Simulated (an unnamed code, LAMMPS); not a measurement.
**A ladder of settings on Li+ FSI- in a fluorinated ether (TTE) at 300 K (100 atoms)**

Aim: see how far forces, energy, pressure and gap of Li+ FSI- in a fluorinated ether (TTE) at 300 K (100 atoms) move when the settings change, and what each change costs. A setting counts as converged where the r.m.s. difference of forces stays under 1 % of the r.m.s. force.

Main program and level: unnamed code; Kohn-Sham DFT, PBE+D3(BJ), PAW (set soft_2), plane waves.

### 1. Starting point

The cell holds 100 atoms: 42 F, 25 C, 9 O, 20 H, 1 N, 2 S and 1 Li. Its edges and angles: a = 11.246 Å, b = 11.246 Å, c = 11.246 Å, α = 90.0°, β = 90.0°, γ = 90.0°. 5 a fluorinated ether (TTE), 1 Li+, 1 FSI- placed at random, at 1.57 g/cm³; overlaps pushed apart, then 10 ps at 550 K with Joung-Cheatham ions (J. Phys. Chem. B 112, 9020 (2008)); MMFF94 bonds, angles, torsions, charges and radii (Halgren, J. Comput. Chem. 17, 490 (1996)) in harmonic and 12-6 forms; charges of ions scaled by 0.8. Snapshot after 30 ps at 300 K and fixed volume.

Before any run, some limits are plain. The network of contacts between molecules at the start is that of the classical potential that made the cell, and needn't be the one that DFT or experiment would give. The density was typed from a rule of thumb and may lie off the real one at this temperature. Only the Γ point is sampled, in a cell whose shortest periodic width is 11 Å.

### 2. The classical run that made the cell

A classical potential supplies the starting structure, since it reaches far longer times than DFT.

This step: classical MD, Joung-Cheatham ions (J. Phys. Chem. B 112, 9020 (2008)); MMFF94 bonds, angles, torsions, charges and radii (Halgren, J. Comput. Chem. 17, 490 (1996)) in harmonic and 12-6 forms; charges of ions scaled by 0.8 (LAMMPS 22 Jul 2025 - Update 4).

Input file in.lmp:

```
# Li+ FSI- in a fluorinated ether (TTE)
units real
atom_style full
boundary p p p
bond_style harmonic
angle_style harmonic
dihedral_style opls
improper_style harmonic
special_bonds lj 0 0 0.5 coul 0 0 0.75
read_data data.lmp
neigh_modify delay 0 every 1 check yes one 4000
comm_modify cutoff 12.0
timestep 0.5
thermo_style custom step time temp pe press density
thermo_modify norm yes
# push overlapping molecules apart
pair_style soft 2.6
pair_coeff * * 0.0
variable a equal ramp(1,60)
fix ad all adapt 1 pair soft a * * v_a
velocity all create 550 31339 mom yes dist gaussian
fix lim all nve/limit 0.03
fix lan all langevin 550 550 50 31340 zero yes
thermo 1000
run 3000 post no
unfix ad
pair_style lj/cut/coul/long 9.0
pair_modify mix arithmetic tail yes
pair_coeff 1 1 0.0801 2.5590   # F
pair_coeff 2 2 0.0678 3.3680   # C
pair_coeff 3 3 0.0763 3.0430   # O
pair_coeff 4 4 0.0216 2.5400   # H
pair_coeff 5 5 0.0721 3.5530   # N
pair_coeff 6 6 0.2681 3.4180   # S
# [... 20 lines left out ...]
compute msd all msd com yes
thermo 7500
fix md all nvt temp 300 300 100
run 30000 post no
print "== T300: mean square displacement over the hold $(c_msd[4]:%.2f) A^2"
unfix md
uncompute msd
write_dump all custom T300.dump id type xs ys zs modify sort id
```

The run is started by

```bash
$ lmp -in in.lmp -log none -nocite
```

Numbers of over 12 decimals in the logs are rounded to 6 here.

What it wrote:

```text
LAMMPS (22 Jul 2025 - Update 4)
Reading data file ...
  orthogonal box = (0 0 0) to (11.24627 11.24627 11.24627)
  100 atoms
  orthogonal box = (0 0 0) to (11.24627 11.24627 11.24627)
  93 bonds
  168 angles
  171 dihedrals
   Step          Time           Temp          PotEng         Press         Density
         0   0              550            0.68033714    -2685.4916      1.5729988
      1000   500            531.78361      2.1940702      3430.1535      1.5729988
      2000   1000           517.03093      2.0569707      7357.837       1.5729988
      3000   1500           494.56979      1.8042117      12527.899      1.5729988
3000 steps with 100 atoms
PPPM initialization ...
  G vector (1/distance) = 0.31274505
  grid = 8 8 8
  estimated relative force accuracy = 1.9285268e-05
   Step          Time           Temp          PotEng         Press         Density
[... 14 lines left out ...]
      2000   1000           549.19775      4.7859534      2917.6561      1.5729988
2000 steps with 100 atoms
   Step          Time           Temp          PotEng         Press         Density
      2000   1000           549.19775      4.7859534      2917.6561      1.5729988
[... 5 lines left out ...]
10000 steps with 100 atoms
   Step          Time           Temp          PotEng         Press         Density
[... 4 lines left out ...]
5000 steps with 100 atoms
   Step          Time           Temp          PotEng         Press         Density
[... 2 lines left out ...]
     30000   29000          274.75202      4.0296615     -792.67028      1.5729988
     37500   36500          323.70748      3.9151126      4042.3165      1.5729988
     45000   44000          285.13994      3.9652076      2485.2574      1.5729988
     47000   46000          303.81635      3.9641799     -4034.2373      1.5729988
30000 steps with 100 atoms
== T300: mean square displacement over the hold 1.48 A^2
```

The input also reads data.lmp (atoms, bonds and types; not printed here).

### 3. Plane-wave single point

The first run fixes the reference, at a cutoff of 420 eV.

Input file input.yaml:

```yaml
crystal:
  lattice:
    - [11.24627, 0.0, 0.0]
    - [0.0, 11.24627, 0.0]
    - [0.0, 0.0, 11.24627]
  atoms:
    - { symbol: F, position: [0.31943, 0.55146, 0.37904] }
    - { symbol: C, position: [0.20259, 0.55506, 0.34476] }
    - { symbol: F, position: [0.12941, 0.56108, 0.44499] }
    - { symbol: C, position: [0.17752, 0.44798, 0.26249] }
    - { symbol: F, position: [0.06832, 0.45737, 0.20221] }
    - { symbol: F, position: [0.26106, 0.43904, 0.17029] }
    - { symbol: O, position: [0.18185, 0.33826, 0.33369] }
    - { symbol: C, position: [0.17312, 0.23322, 0.26008] }
    - { symbol: C, position: [0.13738, 0.12344, 0.32802] }
    - { symbol: F, position: [0.02097, 0.13225, 0.36009] }
    - { symbol: F, position: [0.20459, 0.12423, 0.42783] }
    - { symbol: C, position: [0.16258, 0.0124, 0.25699] }
    - { symbol: F, position: [0.27196, 0.00611, 0.21948] }
    - { symbol: F, position: [0.14007, 0.90655, 0.32275] }
    - { symbol: H, position: [0.19029, 0.64003, 0.29191] }
    - { symbol: H, position: [0.09372, 0.24806, 0.19972] }
    - { symbol: H, position: [0.25959, 0.21803, 0.22513] }
    - { symbol: H, position: [0.10813, 0.01594, 0.17991] }
    - { symbol: F, position: [0.63283, 0.49883, 0.30756] }
    - { symbol: C, position: [0.59234, 0.45518, 0.41375] }
    - { symbol: F, position: [0.59464, 0.55076, 0.48511] }
    - { symbol: C, position: [0.66824, 0.35134, 0.45364] }
    - { symbol: F, position: [0.62652, 0.32639, 0.56249] }
    - { symbol: F, position: [0.64653, 0.25386, 0.38551] }
    - { symbol: O, position: [0.79466, 0.38162, 0.46795] }
    - { symbol: C, position: [0.86235, 0.27371, 0.478] }
    - { symbol: C, position: [0.8232, 0.18316, 0.58101] }
    - { symbol: F, position: [0.71099, 0.13712, 0.55582] }
    - { symbol: F, position: [0.8091, 0.25287, 0.67686] }
    - { symbol: C, position: [0.91231, 0.07973, 0.61646] }
    - { symbol: F, position: [0.02079, 0.12564, 0.65807] }
    - { symbol: F, position: [0.87019, 0.0186, 0.71055] }
    - { symbol: H, position: [0.495, 0.43205, 0.40448] }
    - { symbol: H, position: [0.85887, 0.23585, 0.39027] }
    - { symbol: H, position: [0.95166, 0.30351, 0.49587] }
    - { symbol: H, position: [0.93363, 0.0146, 0.54657] }
    - { symbol: F, position: [0.2983, 0.76174, 0.66141] }
    - { symbol: C, position: [0.18694, 0.7726, 0.60157] }
    - { symbol: F, position: [0.16095, 0.89217, 0.58422] }
    - { symbol: C, position: [0.08778, 0.72569, 0.68158] }
    - { symbol: F, position: [0.98324, 0.73519, 0.61727] }
    - { symbol: F, position: [0.1049, 0.61094, 0.71869] }
    - { symbol: O, position: [0.07277, 0.79989, 0.78174] }
    - { symbol: C, position: [0.03458, 0.7314, 0.87981] }
    - { symbol: C, position: [0.99931, 0.81102, 0.97938] }
    - { symbol: F, position: [0.89867, 0.87583, 0.9487] }
    - { symbol: F, position: [0.08578, 0.89298, 0.00761] }
    - { symbol: C, position: [0.97496, 0.73424, 0.0893] }
    - { symbol: F, position: [0.07735, 0.67039, 0.12052] }
    - { symbol: F, position: [0.95511, 0.81373, 0.17567] }
    - { symbol: H, position: [0.18636, 0.72914, 0.51513] }
    - { symbol: H, position: [0.97231, 0.66317, 0.85848] }
    - { symbol: H, position: [0.1042, 0.67724, 0.91798] }
    - { symbol: H, position: [0.89776, 0.67889, 0.07398] }
    - { symbol: F, position: [0.79304, 0.10714, 0.93418] }
    - { symbol: C, position: [0.76171, 0.20428, 0.00466] }
    - { symbol: F, position: [0.86267, 0.23283, 0.06647] }
    - { symbol: C, position: [0.66817, 0.17428, 0.10146] }
    - { symbol: F, position: [0.63837, 0.26698, 0.17161] }
    - { symbol: F, position: [0.56385, 0.13999, 0.05429] }
    - { symbol: O, position: [0.70564, 0.0786, 0.18079] }
    - { symbol: C, position: [0.6108, 0.03615, 0.25331] }
    - { symbol: C, position: [0.66535, 0.9514, 0.34609] }
    - { symbol: F, position: [0.76353, 0.00511, 0.39632] }
    - { symbol: F, position: [0.7109, 0.84888, 0.2947] }
    - { symbol: C, position: [0.57706, 0.92776, 0.4411] }
    - { symbol: F, position: [0.49476, 0.85367, 0.39467] }
    - { symbol: F, position: [0.63886, 0.86165, 0.52223] }
    - { symbol: H, position: [0.7342, 0.27436, 0.95125] }
    - { symbol: H, position: [0.56421, 0.11097, 0.29267] }
    - { symbol: H, position: [0.54715, 0.98922, 0.19232] }
    - { symbol: H, position: [0.53381, 0.00063, 0.48732] }
    - { symbol: F, position: [0.12626, 0.07837, 0.9519] }
    - { symbol: C, position: [0.25124, 0.07264, 0.96611] }
    - { symbol: F, position: [0.27306, 0.16358, 0.04507] }
    - { symbol: C, position: [0.31716, 0.10132, 0.84491] }
    - { symbol: F, position: [0.43029, 0.12918, 0.86695] }
    - { symbol: F, position: [0.31937, 0.00676, 0.77041] }
    [... 16 atom lines left out ...]
    - { symbol: F, position: [0.70845, 0.60424, 0.72047] }
    - { symbol: S, position: [0.5511, 0.8484, 0.9064] }
    - { symbol: O, position: [0.60742, 0.95391, 0.86434] }
    - { symbol: O, position: [0.43066, 0.86779, 0.95306] }
    - { symbol: F, position: [0.6188, 0.8257, 0.02547] }
    - { symbol: Li, position: [0.78369, 0.96042, 0.85967] }
kpoints:
  mp_grid: { grid: [1, 1, 1] }
hamiltonian:
  xc: pbe
  dispersion: d3bj
scf:
  occupations: { method: gaussian, width: 0.025 }
output:
  forces: true
  stress: true
  populations: true
  dos:
    method: { smearing: { sigma: 0.15 } }
    de: 0.1
    projected: { site_lists: { C: [C], F: [F], H: [H], Li: [Li], "N": ["N"] } }
  eigenvalues: true
  write_density: true
  write_potential: true
  volumetric_format: npy
  elf: true
```

The run is started by

```bash
$ dft run input.yaml --threads 4 --pin off --max-ram 8192MiB --backend cpu --events-out ev --progress --plain --runs-dir out
```

What it wrote:

```text
Engine: dft, aarch64-unknown-linux-gnu
Pseudopotentials: kind: paw
Pseudopotential: F, paw, valence charge 7, recommended cutoff 420 eV (normal), F.paw
Pseudopotential: C, paw, valence charge 4, recommended cutoff 420 eV (normal), C.paw
Pseudopotential: O, paw, valence charge 6, recommended cutoff 420 eV (normal), O.paw
Pseudopotential: H, paw, valence charge 1, recommended cutoff 420 eV (normal), H.paw
Pseudopotential: N, paw, valence charge 5, recommended cutoff 420 eV (normal), N.paw
Pseudopotential: S, paw, valence charge 6, recommended cutoff 420 eV (normal), S.paw
Pseudopotential: Li, paw, valence charge 3, recommended cutoff 420 eV (normal), Li.paw
[... 5 lines on functional and potentials left out ...]
Crystal: 100 atoms, lattice volume = 1422.412 Å³
Basis set: ecut = 420 eV, 27825 PW (Γ), exchange–correlation on 160×160×160 points (8 copies of the dense FFT grid, shifted against one another)
Bands: 344, of which v1, the nominal top of the filled ones, is band 244 counted from 1 (243 counted from 0)
Symmetry: 1 space group operations
Space group: P1 (ITA 1), of the structure as read, at distance tolerance 1.1e-4 Å
k-points: 1
[... 15 lines on functional and potentials left out ...]
Initial density: superposition of atomic densities (neutral atoms: chi_scale 0, normalization atom), corrected by the library's trained network
Initial wavefunctions: pseudopotential atomic-orbital guess
Functional: x = pbe(κ = 0.804, μ = 0.219515), c = pbe(β = 0.066725)
SCF iter   1: F=—  HF=-48013.625216 eV  |F-HF|=—  |Δ(HF+E_count)|=         —  Δρ=5.94e-3  dr2=4.89e-1  ethr=1.77e-3  ⟨swp⟩=6.0  Hψ=1450  notcnv=0  defer=76
preconditioner: auto → Resta (q_TF=auto, 2.283 Å⁻¹)  ε∞=2.4  [insulator: Δε(μ)=5.139 eV  Ē_g=18.417 eV  σ=0.025 eV  W_gap=1.00  n_scr=256 (ndim 8)  ℏωp=21.7 eV  f_vac=0.390  D(μ)=0.00/eV (n_scr^D=0)  ε∞_Penn≈2.4  vacuum switching on, ρ_ref=2.5e-2 e/Å³]
SCF iter   2: F=—  HF=-48013.484166 eV  |F-HF|=—  |Δ(HF+E_count)|=   1.41e-1  Δρ=2.87e-3  dr2=7.93e-2  ethr=1.00e-4  ⟨swp⟩=3.0  Hψ=606  notcnv=0  defer=92
SCF iter   3: F=—  HF=-48013.472184 eV  |F-HF|=—  |Δ(HF+E_count)|=   1.20e-2  Δρ=1.21e-3  dr2=1.77e-2  ethr=1.63e-5  ⟨swp⟩=2.0  Hψ=483  notcnv=0  defer=92
SCF iter   4: F=—  HF=-48013.469776 eV  |F-HF|=—  |Δ(HF+E_count)|=   2.41e-3  Δρ=4.07e-4  dr2=1.81e-3  ethr=3.63e-6  ⟨swp⟩=2.0  Hψ=482  notcnv=0  defer=92
SCF iter   5: F=—  HF=-48013.469618 eV  |F-HF|=—  |Δ(HF+E_count)|=   1.58e-4  Δρ=1.94e-4  dr2=3.64e-4  ethr=3.71e-7  ⟨swp⟩=3.0  Hψ=485  notcnv=0  defer=92
SCF iter   6: F=—  HF=-48013.469534 eV  |F-HF|=—  |Δ(HF+E_count)|=   8.42e-5  Δρ=4.71e-5  dr2=1.77e-5  ethr=7.46e-8  ⟨swp⟩=3.0  Hψ=475  notcnv=0  defer=92
SCF iter   7: F=—  HF=-48013.467607 eV  |F-HF|=—  |Δ(HF+E_count)|=   1.93e-3  Δρ=2.10e-5  dr2=4.56e-6  ethr=3.62e-9  ⟨swp⟩=2.0  Hψ=588  notcnv=0  defer=92
SCF iter   8: F=—  HF=-48013.467607 eV  |F-HF|=—  |Δ(HF+E_count)|=   2.39e-7  Δρ=6.10e-6  dr2=3.16e-7  ethr=9.34e-10  ⟨swp⟩=3.0  Hψ=494  notcnv=0  defer=92
SCF iter   9: F=-48013.467607 eV  HF=-48013.467607 eV  |F-HF|=5.34e-9  |Δ(HF+E_count)|=   1.14e-7  Δρ=2.41e-6  dr2=4.95e-8  ethr=2.05e-11  ⟨swp⟩=20.0  Hψ=3083  notcnv=0
SCF 1 converged in 9 iterations: F = -48013.467607 eV  dr2 = 4.95e-8
  greatest PAW one-centre occupation: 1.000 electrons in one spin orbital (limit 2), on the Li atom at site 99 (counted from 0), in its partial waves of l = 0
WARN: The output density's exchange-correlation potential varies sharply where the density is thin. Do not read a vacuum level from v_tot or v_xc, or from such a field of the output density. On a cell that repeats whose density bears no net charge and no dipole along the vacuum's axis use v_es (v_loc + v_h of the components); [...]
SCF converged after 9 iterations
Free energy (F): -48013.467607 eV
Harris-Foulkes:  -48013.467607 eV  (|F-HF|=5.34e-9)
Internal energy: -48013.467607 eV  (E = F + TS)
E sigma→0 (E₀):  -48013.467607 eV
Fermi energy:    1.512756 eV
--- Per-component energies (eV) ---
  E_band       = -5225.693217
  E_kinetic    = 13133.888615
  E_local      = -60785.187819  (includes V_loc(G=0)·N_el)
  E_nonlocal   = 4275.896714
  E_hartree    = 24269.719192
  E_xc         = -5623.039511
  E_vxc        = -7078.885601  (∫ρ·V_xc dr)
  E_paw        = -13678.829972  (= ΣΔE_a)
  E_vpaw       = -3310.923251  (= ΣTr[D̂ρ^β])
  E_aug_tail   = 0.080702  (compensation charges beyond the density's cutoff)
  E_ewald      = -9601.479836
  E_disp       = -4.515692  (pairwise vdW)
  E_smearing   = -0.000000  (= −TS)
  E_closure    = -0.000000  (closes the sum)
  Σ components = -48013.467607   (vs F -48013.467607, Δ=0.00e0)
--- Forces (eV/Å), atoms counted from 1 ---
  atom   1  F     -0.57437636    -0.12188158     0.04051304
  atom   2  C      0.01543021     1.57246139    -0.44233094
  atom   3  F      0.63928081    -0.61714999    -1.35825110
  atom   4  C     -0.43618439    -3.35412931    -0.12111894
  atom   5  F      1.15015404    -0.04608527     1.16281134
  atom   6  F     -0.70758974     0.60194940     1.21789505
  atom   7  O     -0.64840273     1.96721214    -1.23180741
  atom   8  C     -2.03037393     1.18071106    -0.47353153
  atom   9  C      0.90928096     1.44603320     1.01106393
  atom  10  F     -0.18001152    -0.74494961     0.00630050
  atom  11  F      0.29564292    -0.68372386     1.09176187
  atom  12  C     -1.91249252    -1.64969181     0.94381444
  atom  13  F      2.56599668    -0.04264314    -0.09599618
  atom  14  F      0.00562514     1.45775803    -0.54437860
[...]
atom  99  F      1.24495390    -0.72900885     1.31996203
  atom 100  Li    -0.33602627    -0.36843404    -0.62238122
  max |Σ_I F_I| component: 2.00e-4 eV/Å
--- Stress (GPa, compression-positive) ---
        0.826932       0.608539      -0.360921
        0.608539       0.768078       0.749352
       -0.360921       0.749352       1.590697
  P = ⅓ Tr σ = 1.0619 GPa (10.619 kbar)
--- Band table (eV) ---
  k-point 0: bands = ["-45.0121", "-27.5814", "-27.3689", "-27.2211", [... 328 levels ...], "9.8785", "9.9073", "9.9961", "10.0312", "10.0537", "10.1037", "10.1385", "10.1418", "10.2483", "10.3248", "10.3310", "10.3529"]
--- Löwdin populations: 100 sites ---
  site symbol       q [e]
     0      F      7.2262
     1      C      3.5337
     2      F      7.2350
[...]
99     Li      2.2403
  spilling = 0.010891 (of n_electrons = 488.000000)
```

Elapsed: 56 s, on 4 threads of Arm Neoverse N1, shared host; peak memory 1.8 GiB; 2.6 min of CPU time.

The column dr2 measures how far the density is from self-consistency, as an energy; F and HF (Harris–Foulkes) agree once it is small.

The program notes that the exchange-correlation potential is rough where the density is thin.

The run gave:

```yaml
free_energy: -48013.4676 eV
free_energy_per_atom: -480.1347 eV/atom
scf_cycles: 9
pressure: 1.062 GPa
r_m_s_force_component: 1.018 eV/Å
longest_force: 4.979 eV/Å
fermi_energy: 1.513 eV
spacing_of_highest_filled_and_lowest_empty_level: 5.334 eV
spilling_of_the_projection: 0.01089
```

The r.m.s. force component of 1.0 eV/Å and the pressure of 1.1 GPa set the scale for the differences below.

[end of part 1 of 3]

[Logs are printed without paths, hosts, clocks, repeated set-up lines and the standing remarks that a program may print on its own settings, such as how far it seeks lower states.]

[Hosts, paths, dates, database ids (printed as entryN), source tags and the programs' standing remarks are cut or masked in the printed files.]

[The MMFF94 radii named for the starting cell were scaled by 0.96; in molecules described by MMFF94, hydrogen bound to N, O or S took a small fixed 12-6 site in their place.]
